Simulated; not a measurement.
## From PBEsol to G0W0: CaHBr (layers cut from the bulk crystal)

How far does one-shot GW move the PBEsol gap of CaHBr (layers cut from the bulk crystal)?

Main program and level: unnamed code; PBEsol, then G0W0 on it, plane waves, PAW.

This is a report of a sequence of runs, with most program output left out.

**1. The starting structure**

The cell holds 6 atoms: 2 Br, 2 Ca and 2 H. Its edges and angles: a = 3.858 Å, b = 3.858 Å, c = 37.600 Å, α = 90.0°, β = 90.0°, γ = 90.0°. It derives from CaHBr. Vacuum lies along c.

The start is a generated structure, not a measured one. In the band run's own cell and settings the largest force is 0.06 eV/Å. The Coulomb interaction is cut off across the vacuum.

The logs state that the PAW files were generated under PBE.

**2. Relaxation**

The structure is relaxed first.

This step: DFT, PBEsol-D3(BJ), plane waves, PAW; PAW set soft_1.

The input, input.yaml:

```yaml
crystal:
  lattice:
    - [3.858, 0.0, 0.0]
    - [0.0, 3.858, 0.0]
    - [0.0, 0.0, 37.6]
  atoms:
    - { symbol: Br, position: [0.0, 0.5, 0.4305683489] }
    - { symbol: Ca, position: [0.5, 0.0, 0.4705441511] }
    - { symbol: H, position: [0.5, 0.5, 0.5] }
    - { symbol: H, position: [0.0, 0.0, 0.5] }
    - { symbol: Ca, position: [0.0, 0.5, 0.5294558489] }
    - { symbol: Br, position: [0.5, 0.0, 0.5694316511] }
  periodic: [true, true, false]
kpoints:
  mp_grid: { grid: [6, 6, 1] }
hamiltonian:
  xc: pbesol
  dispersion: d3bj
  pseudopotentials: { kind: paw, paw: { folder: soft_1 }, xc_functional: pbe }
scf:
  occupations: { method: fermi_dirac, width: 0.02 }
relax:
  f_tol: 0.01
  max_steps: 100
  cell: {}
output:
  write_density: true
  write_potential: true
  elf: true
  volumetric_format: npy
```

The run is started by

```console
$ dft run input.yaml --threads 2 --pin off --max-ram 92160MiB --backend cuda --events-out ev --progress --plain --runs-dir out --devices 1 --max-vram 13GiB
```

Elapsed: 14 s, on 1 × NVIDIA H100 80GB HBM3 (shared by 6 runs) with 2 threads of AMD EPYC 7R13 (Zen 3), shared host; peak memory 1 GiB; 14 s of CPU time.

Relaxation path:

| step | energy less that of the first step (eV) | largest force component (eV/Å) | volume (Å³) |
| --- | --- | --- | --- |
| 1 | 0.0000 | 1.0442 | 559.64 |
| 2 | -0.1679 | 0.4397 | 555.45 |
| 3 | -0.2344 | 0.0581 | 542.20 |
| 4 | -0.2562 | 0.0487 | 524.38 |
| 5 | -0.2567 | 0.0057 | 523.05 |
| 6* | -0.2556 | 0.0057 | 523.05 |

Relaxation steps marked * repeat the geometry before them on a plane-wave basis chosen anew for their cell, so energy and pressure can jump there.

Forces are held to the 16 operations that the run works with; a distortion that breaks them can't arise in this run.

| cell as run | before | after | change |
| --- | --- | --- | --- |
| a (Å) | 3.858 | 3.730 | -3.3 % |
| b (Å) | 3.858 | 3.730 | -3.3 % |

The atoms that moved most (Å, along periodic axes as changes of fractional coordinates times the final cell, across vacuum about the mean position):

| atom | dx | dy | dz | length |
| --- | --- | --- | --- | --- |
| Ca5 | 0.000 | 0.000 | 0.170 | 0.170 |
| Ca2 | 0.000 | 0.000 | -0.170 | 0.170 |
| Br6 | 0.000 | 0.000 | 0.012 | 0.012 |
| Br1 | 0.000 | 0.000 | -0.012 | 0.012 |

The relaxed structure:

```xyz
6
Lattice="3.7297 0.0000 0.0000 0.0000 3.7297 0.0000 0.0000 0.0000 37.6000" Properties=species:S:1:pos:R:3
Br    0.0000    1.8649   16.1777
Ca    1.8649    0.0000   17.5229
H     1.8649    1.8649   18.8000
H     0.0000    0.0000   18.8000
Ca    0.0000    1.8649   20.0771
Br    1.8649    0.0000   21.4223
```

The program's warnings for this run: band table not solved further.

**3. Bands along the symmetry lines**

Levels along a band path and on the mesh show where this functional puts the band edges.

This step: DFT, PBEsol, plane waves, PAW; PAW set soft_1.

The cell differs from the one that the last finished run ended in (c 37.600 → 33.700 Å).

The input, input.yaml:

```yaml
crystal:
  lattice:
    - [3.7297244495, 0.0, 0.0]
    - [0.0, 3.7297244495, 0.0]
    - [0.0, 0.0, 33.7]
  atoms:
    - { symbol: Br, position: [0.0, 0.5, 0.4221860455] }
    - { symbol: Ca, position: [0.5, 0.0, 0.4621029006] }
    - { symbol: H, position: [0.5, 0.5, 0.5] }
    - { symbol: H, position: [0.0, 0.0, 0.5] }
    - { symbol: Ca, position: [0.0, 0.5, 0.5378970994] }
    - { symbol: Br, position: [0.5, 0.0, 0.5778139545] }
  periodic: [true, true, false]
kpoints:
  mp_grid: { grid: [6, 6, 1] }
  band_path:
    path: [[0, 0, 0], [0.5, 0, 0], [0.5, 0.5, 0], [0, 0.5, 0], [0, 0, 0]]
    npoints: 10
hamiltonian:
  xc: pbesol
  pseudopotentials: { kind: paw, paw: { folder: soft_1 }, xc_functional: pbe }
scf:
  occupations: { method: fermi_dirac, width: 0.02 }
  n_extra_bands: 6
output:
  eigenvalues: true
  forces: true
  stress: true
  write_density: true
  write_potential: true
  elf: true
  volumetric_format: npy
```

The job ended after 7.5 s (1 × NVIDIA H100 80GB HBM3 (shared by 6 runs) with 2 threads; peak memory 1.1 GiB).

Numbers from this step:

- filled bands: 18
- gap: 4.062 eV
- valence top at: k = (0.100, 0.000, 0.000)
- conduction bottom at: Γ
- least direct gap: 4.077 eV
- cell height: 33.7 Å
- thickness between outer atoms: 5.245 Å
- ionisation potential (top face): 6.759 eV
- electron affinity (top face): 2.697 eV

Over mesh and path the gap is 4.062 eV, from k = (0.100, 0.000, 0.000) to k = Γ. The least direct gap found is 4.077 eV, at k = Γ. On the 6×6×1 mesh alone the same run gives 4.077 eV, so that mesh misses an edge of PBEsol: 4.077 − 4.062 = +0.015 eV.

The electronic bands at the labelled points (eV, zero at the top of the highest nominally filled band):

| point | band 15 | band 16 | band 17 | band 18 | band 19 | band 20 | band 21 | band 22 |
| --- | --- | --- | --- | --- | --- | --- | --- | --- |
| Γ | -0.76 | -0.76 | -0.53 | -0.01 | 4.06 | 4.80 | 5.44 | 5.63 |
| halfway | -0.77 | -0.74 | -0.36 | -0.18 | 4.67 | 4.70 | 5.35 | 5.46 |
| X | -0.75 | -0.75 | -0.51 | -0.51 | 4.68 | 4.68 | 5.78 | 5.78 |
| halfway | -1.65 | -1.65 | -0.66 | -0.66 | 4.97 | 4.97 | 5.74 | 5.74 |
| S | -1.41 | -1.41 | -0.93 | -0.93 | 4.59 | 4.59 | 6.29 | 6.29 |
| halfway | -1.65 | -1.65 | -0.66 | -0.66 | 4.97 | 4.97 | 5.74 | 5.74 |
| Y | -0.75 | -0.75 | -0.51 | -0.51 | 4.68 | 4.68 | 5.78 | 5.78 |
| halfway | -0.77 | -0.74 | -0.36 | -0.18 | 4.67 | 4.70 | 5.35 | 5.46 |
| Γ | -0.76 | -0.76 | -0.53 | -0.01 | 4.06 | 4.80 | 5.44 | 5.63 |

Electrostatic potential energy in the ca plane at fractional y = 0.000, with atoms of Ca and H and Br within 0.2 Å of it. With pseudopotentials it is smooth inside the atoms' cores, unlike the true potential.

Ten even steps from '0' (-57 eV) to '9' (0 eV), each cell a mean:
```
99999999999999999999999999966899999999999999
99999999999999999999998888999999999999999999
99999999999999999999987656899999986578999999
99999999999999999999985201589999840026999999
99999999999999999999974000379999720005999999
99999999999999999999984000489999830005999999
99999999999999999999987434789999963248999999
99999999999999999999998777899999988789999999
99999999999999999999999999988999999999999999
99999999999999999999999999844899999999999999
```
Columns run along c (16.0 Å, from fractional 0.20 to 0.68 of the cell; values clipped at the 3rd and 97th percentile), rows up along a (3.7 Å). Atoms in or near the plane, at fractional coordinates: Ca at (0.46, 0.50), H at (0.50, 0.00), Br at (0.58, 0.50).

Valence density in the ca plane at fractional y = 0.000, with atoms of Ca and H and Br within 0.2 Å of it. It is the smooth field of the valence electrons, not physical close to the nuclei.

Ten steps, logarithmic in the rise over the least value, from '0' (0.0 e/Å³) to '9' (6.3 e/Å³), each cell a mean:
```
00000000000000000001111112355421112211000000
00000000000000000000111222333221233332100000
00000000000000000000013565322112345554210000
00000000000000000000025898621112466565310000
00000000000000000000037999731113464156310000
00000000000000000000026899631112465465310000
00000000000000000000014677421112356664210000
00000000000000000000112343332211244443100000
00000000000000000001111112344321122221000000
00000000000000000001111112466421111110000000
```
Columns run along c (16.0 Å, from fractional 0.20 to 0.68 of the cell), rows up along a (3.7 Å). Atoms in or near the plane, at fractional coordinates: Ca at (0.46, 0.50), H at (0.50, 0.00), Br at (0.58, 0.50).

**4. G0W0 on the 6×6×1 mesh**

G0W0 replaces the xc potential by a self-energy built once from the orbitals of the start. Levels are corrected in the window of bands that the input names, at points of the mesh.

This step: G0W0 on PBEsol, plane waves, PAW; PAW set soft_1.

input.yaml, the sections that differ from step 3:

```yaml
kpoints:
  mp_grid: { grid: [6, 6, 1] }
scf:
  occupations: { method: fixed }
  convergence: { dr2_threshold: 1.0e-10 }
gw:
  n_empty_bands: 557
  ecut_chi: 65.0
  qp_bands: [v2, c2]
  qp_kpoints: band_edges
  screening: { model: contour_deformation }
# crystal, hamiltonian: as in step 3
# output: removed
```

Elapsed: 67 s, on 1 × NVIDIA H100 80GB HBM3 (shared by 6 runs) with 2 threads; peak memory 2.6 GiB.

Numbers from this step:

- bands summed: 575
- plane waves in the screening matrix: 609
- q-points in the mesh: 36
- G0W0 gap over the corrected points: 7.041 eV
- k of the valence top: 0, 0, 0
- k of the conduction bottom: 0, 0, 0
- starting gap on the mesh: 4.077 eV
- Z at the valence top: 0.7931
- Z at the conduction bottom: 0.8170
- least direct G0W0 gap over the corrected points: 7.041 eV

Over all 10 irreducible mesh points the G0W0 gap is 7.041 eV, direct, at k = Γ. The PBEsol gap of this run on the mesh is 4.077 eV. The two states that bound the G0W0 gap lie that far apart at the start, so the correction of the gap is 7.041 − 4.077 = +2.964 eV.

Labels follow the order of the start: v1 is the top filled band, c1 the lowest empty one; levels that stay degenerate share a row, the window can cut a multiplet, doubted levels are not marked in this list, bands outside the window were not corrected, and the list may be a part of the corrected levels. Levels before and after the correction, in eV, zero at the valence-band top of each column:

|  | conduction bottom | valence top |
| --- | --- | --- |
| Kohn-Sham | 4.08 | 0.00 |
| G0W0 | 7.04 | 0.00 |

|  | level | occupation | energy (eV) |
| --- | --- | --- | --- |
| Kohn-Sham | Γ v2 | 2 | -0.512 |
| Kohn-Sham | Γ v1 | 2 | 0.000 |
| Kohn-Sham | Γ c1 | 0 | 4.077 |
| Kohn-Sham | Γ c2 | 0 | 4.811 |
| G0W0 | Γ v2 | 2 | -0.764 |
| G0W0 | Γ v1 | 2 | 0.000 |
| G0W0 | Γ c1 | 0 | 7.041 |
| G0W0 | Γ c2 | 0 | 7.315 |

The parts of the quasiparticle energy for the two states that bound the G0W0 gap, in eV on the run's own scale (QP = start + Σx + Σc − Vxc, with Σc at the quasiparticle energy):

| edge | k | band | start | Σx | Σc | Vxc | Z | QP |
| --- | --- | --- | --- | --- | --- | --- | --- | --- |
| valence top | Γ | 18 | −6.774 | −14.474 | 1.586 | −11.706 | 0.793 | −7.956 |
| conduction bottom | Γ | 19 | −2.697 | −6.709 | −3.963 | −12.454 | 0.817 | −0.915 |

**5. Spin-orbit coupling**

This run has two-component orbitals with spin-orbit coupling.

This step: DFT, PBEsol with spin-orbit coupling, plane waves, PAW; PAW set soft_1.

The input, input.yaml:

```yaml
crystal:
  lattice:
    - [3.7297244495, 0.0, 0.0]
    - [0.0, 3.7297244495, 0.0]
    - [0.0, 0.0, 33.7]
  atoms:
    - { symbol: Br, position: [0.0, 0.5, 0.4221860455] }
    - { symbol: Ca, position: [0.5, 0.0, 0.4621029006] }
    - { symbol: H, position: [0.5, 0.5, 0.5] }
    - { symbol: H, position: [0.0, 0.0, 0.5] }
    - { symbol: Ca, position: [0.0, 0.5, 0.5378970994] }
    - { symbol: Br, position: [0.5, 0.0, 0.5778139545] }
  periodic: [true, true, false]
kpoints:
  mp_grid: { grid: [6, 6, 1] }
  band_path:
    path:
      - [0.0, 0.0, 0.0]
      - [0.5, 0.0, 0.0]
      - [0.5, 0.5, 0.0]
      - [0.0, 0.5, 0.0]
      - [0.1, 0.0, 0.0]
    npoints: 1
hamiltonian:
  xc: pbesol
  pseudopotentials: { kind: paw_fr, paw: { folder: soft_1 }, xc_functional: pbe }
scf:
  occupations: { method: fixed }
  n_extra_bands: 12
magnetization:
  noncollinear: true
  spin_orbit: true
output:
  eigenvalues: true
  forces: true
  stress: true
```

It took 7.7 s on 1 × NVIDIA H100 80GB HBM3 (shared by 6 runs) with 2 threads; peak memory 1.1 GiB.

This step gave:

* gap: 4.059 eV
* valence top at: k = (0.100, 0.000, 0.000)
* conduction bottom at: Γ
* least direct gap: 4.077 eV
* cell height: 33.7 Å
* thickness between outer atoms: 5.245 Å
* ionisation potential (top face): 6.754 eV
* electron affinity (top face): 2.696 eV

Over mesh and listed points the gap is 4.059 eV, from k = (0.100, 0.000, 0.000) to k = Γ. The least direct gap found is 4.077 eV, at k = Γ. On the 6×6×1 mesh alone the same run gives 4.077 eV, so that mesh misses an edge of PBEsol+SOC: 4.077 − 4.059 = +0.018 eV. PBEsol+SOC against PBEsol: 4.059 − 4.062 = −0.003 eV, with the same mesh, set of files (read in its fully relativistic form for the spin-orbit run) and cutoff, and both edges at the same k points. The spin-orbit run sees mesh and listed points alone, so its gap is an upper bound: the coupling can move an edge off these points, and the change over the zone, its sign included where it is small, is not known.

**6. Side by side**

Each gap is the least one over the points named; times are wall times on shared hosts, not benchmarks. A G0W0 time includes the run's own self-consistent start. Runs with listed points see these and the mesh alone, so an edge that moves elsewhere is missed. Rows marked * are further runs, not shown as steps, whose inputs differ from the G0W0 step on the same start in the columns given; solver thresholds can differ too.

| level | mesh | files, cutoff | bands summed, screening | points | gap (eV) | valence top | conduction bottom | least direct gap (eV) | time |
| --- | --- | --- | --- | --- | --- | --- | --- | --- | --- |
| PBEsol | 6×6×1 | soft_1 PAW, 420 eV | - | mesh and path | 4.062 | (0.100, 0.000, 0.000) | Γ | 4.077 | 7.5 s |
| PBEsol+SOC | 6×6×1 | soft_1 PAW, 420 eV | - | mesh and listed points | 4.059 | (0.100, 0.000, 0.000) | Γ | 4.077 | 7.7 s |
| G0W0@PBEsol* | 6×6×1 | soft_1 PAW, 420 eV | 247, 36 eV | all 10 irreducible mesh points | 6.982 | Γ | Γ | 6.982 | 27 s |
| G0W0@PBEsol | 6×6×1 | soft_1 PAW, 420 eV | 575, 65 eV | all 10 irreducible mesh points | 7.041 | Γ | Γ | 7.041 | 67 s |

**7. Outcome**

```json
{"PBEsol gap over mesh and path": "4.062 eV, from k = (0.100, 0.000, 0.000) to k = Γ", "G0W0@PBEsol gap over all 10 irreducible mesh points": "7.041 eV, direct, at k = Γ", "PBEsol+SOC gap over mesh and listed points": "4.059 eV", "GW settings": "6×6×1 mesh, 557 empty bands, screening to 65 eV, PAW set soft_1 files", "known limits": "finite bands, screening cutoff and k mesh; no spin-orbit coupling in G0W0; screening cutoff under 40 eV in some runs"}
```

**Reading.** Over all 10 irreducible mesh points the G0W0 gap is 7.041 eV, direct, at k = Γ. The PBEsol gap of this run on the mesh is 4.077 eV. The two states that bound the G0W0 gap lie that far apart at the start, so the correction of the gap is 7.041 − 4.077 = +2.964 eV. The valence state moves by −7.956 − (−6.774) = −1.182 eV and the conduction state by −0.915 − (−2.697) = +1.782 eV, on the run's own scale; with 247 bands the edge states move by −0.942 and +1.963 eV, so the split between the edges depends on the bands and cutoff. Over mesh and path, PBEsol puts the valence top at k = (0.100, 0.000, 0.000), where no G0W0 correction was computed. The G0W0 gap over the whole zone is therefore not known from this run; at its settings it can only be equal to or under the 7.041 eV found, and no correction is carried over from another point. For the start itself the gap is 4.062 eV over mesh and path and 4.077 eV on the mesh of the G0W0 run. From 247 bands and 36 eV to 575 bands and 65 eV the gap moves by 7.041 − 6.982 = +0.059 eV; bands and screening cutoff rise together, so their parts are not told apart. Two runs can't test a law of convergence, so the limit is not known. PBEsol+SOC against PBEsol: 4.059 − 4.062 = −0.003 eV, with the same mesh, set of files (read in its fully relativistic form for the spin-orbit run) and cutoff, and both edges at the same k points. The spin-orbit run sees mesh and listed points alone, so its gap is an upper bound: the coupling can move an edge off these points, and the change over the zone, its sign included where it is small, is not known. What spin-orbit coupling does to the G0W0 levels was not computed, so no sum with the G0W0 gap is formed. The G0W0 runs are scalar-relativistic. No pair of G0W0 runs that differ in the mesh alone is shown (6×6×1 is a supercell whose nearest images lie 22 Å apart), so the error from the mesh is not known here. G0W0 is shown with one set of atomic data (soft_1 PAW), so the error from the files is not known here. A screening cutoff under 40 eV is crude: G0W0@PBEsol with 247 bands at 36 eV.

[Paths, hosts, dates, memory and timing lines, banners, echoed tables and standing remarks are left out of the program output.]

[Logs are printed without paths, hosts, clocks, repeated set-up lines and the standing remarks that a program may print on its own settings, such as how far it seeks lower states.]

[Runs of the session that timed out or met a known fault of the program may be left out.]

[Cells called generated may have been cut or substituted from an entry of the Crystallography Open Database or the Materials Project.]

[Hosts, paths, dates, database ids (printed as entryN), source tags and the programs' standing remarks are cut or masked in the printed files.]
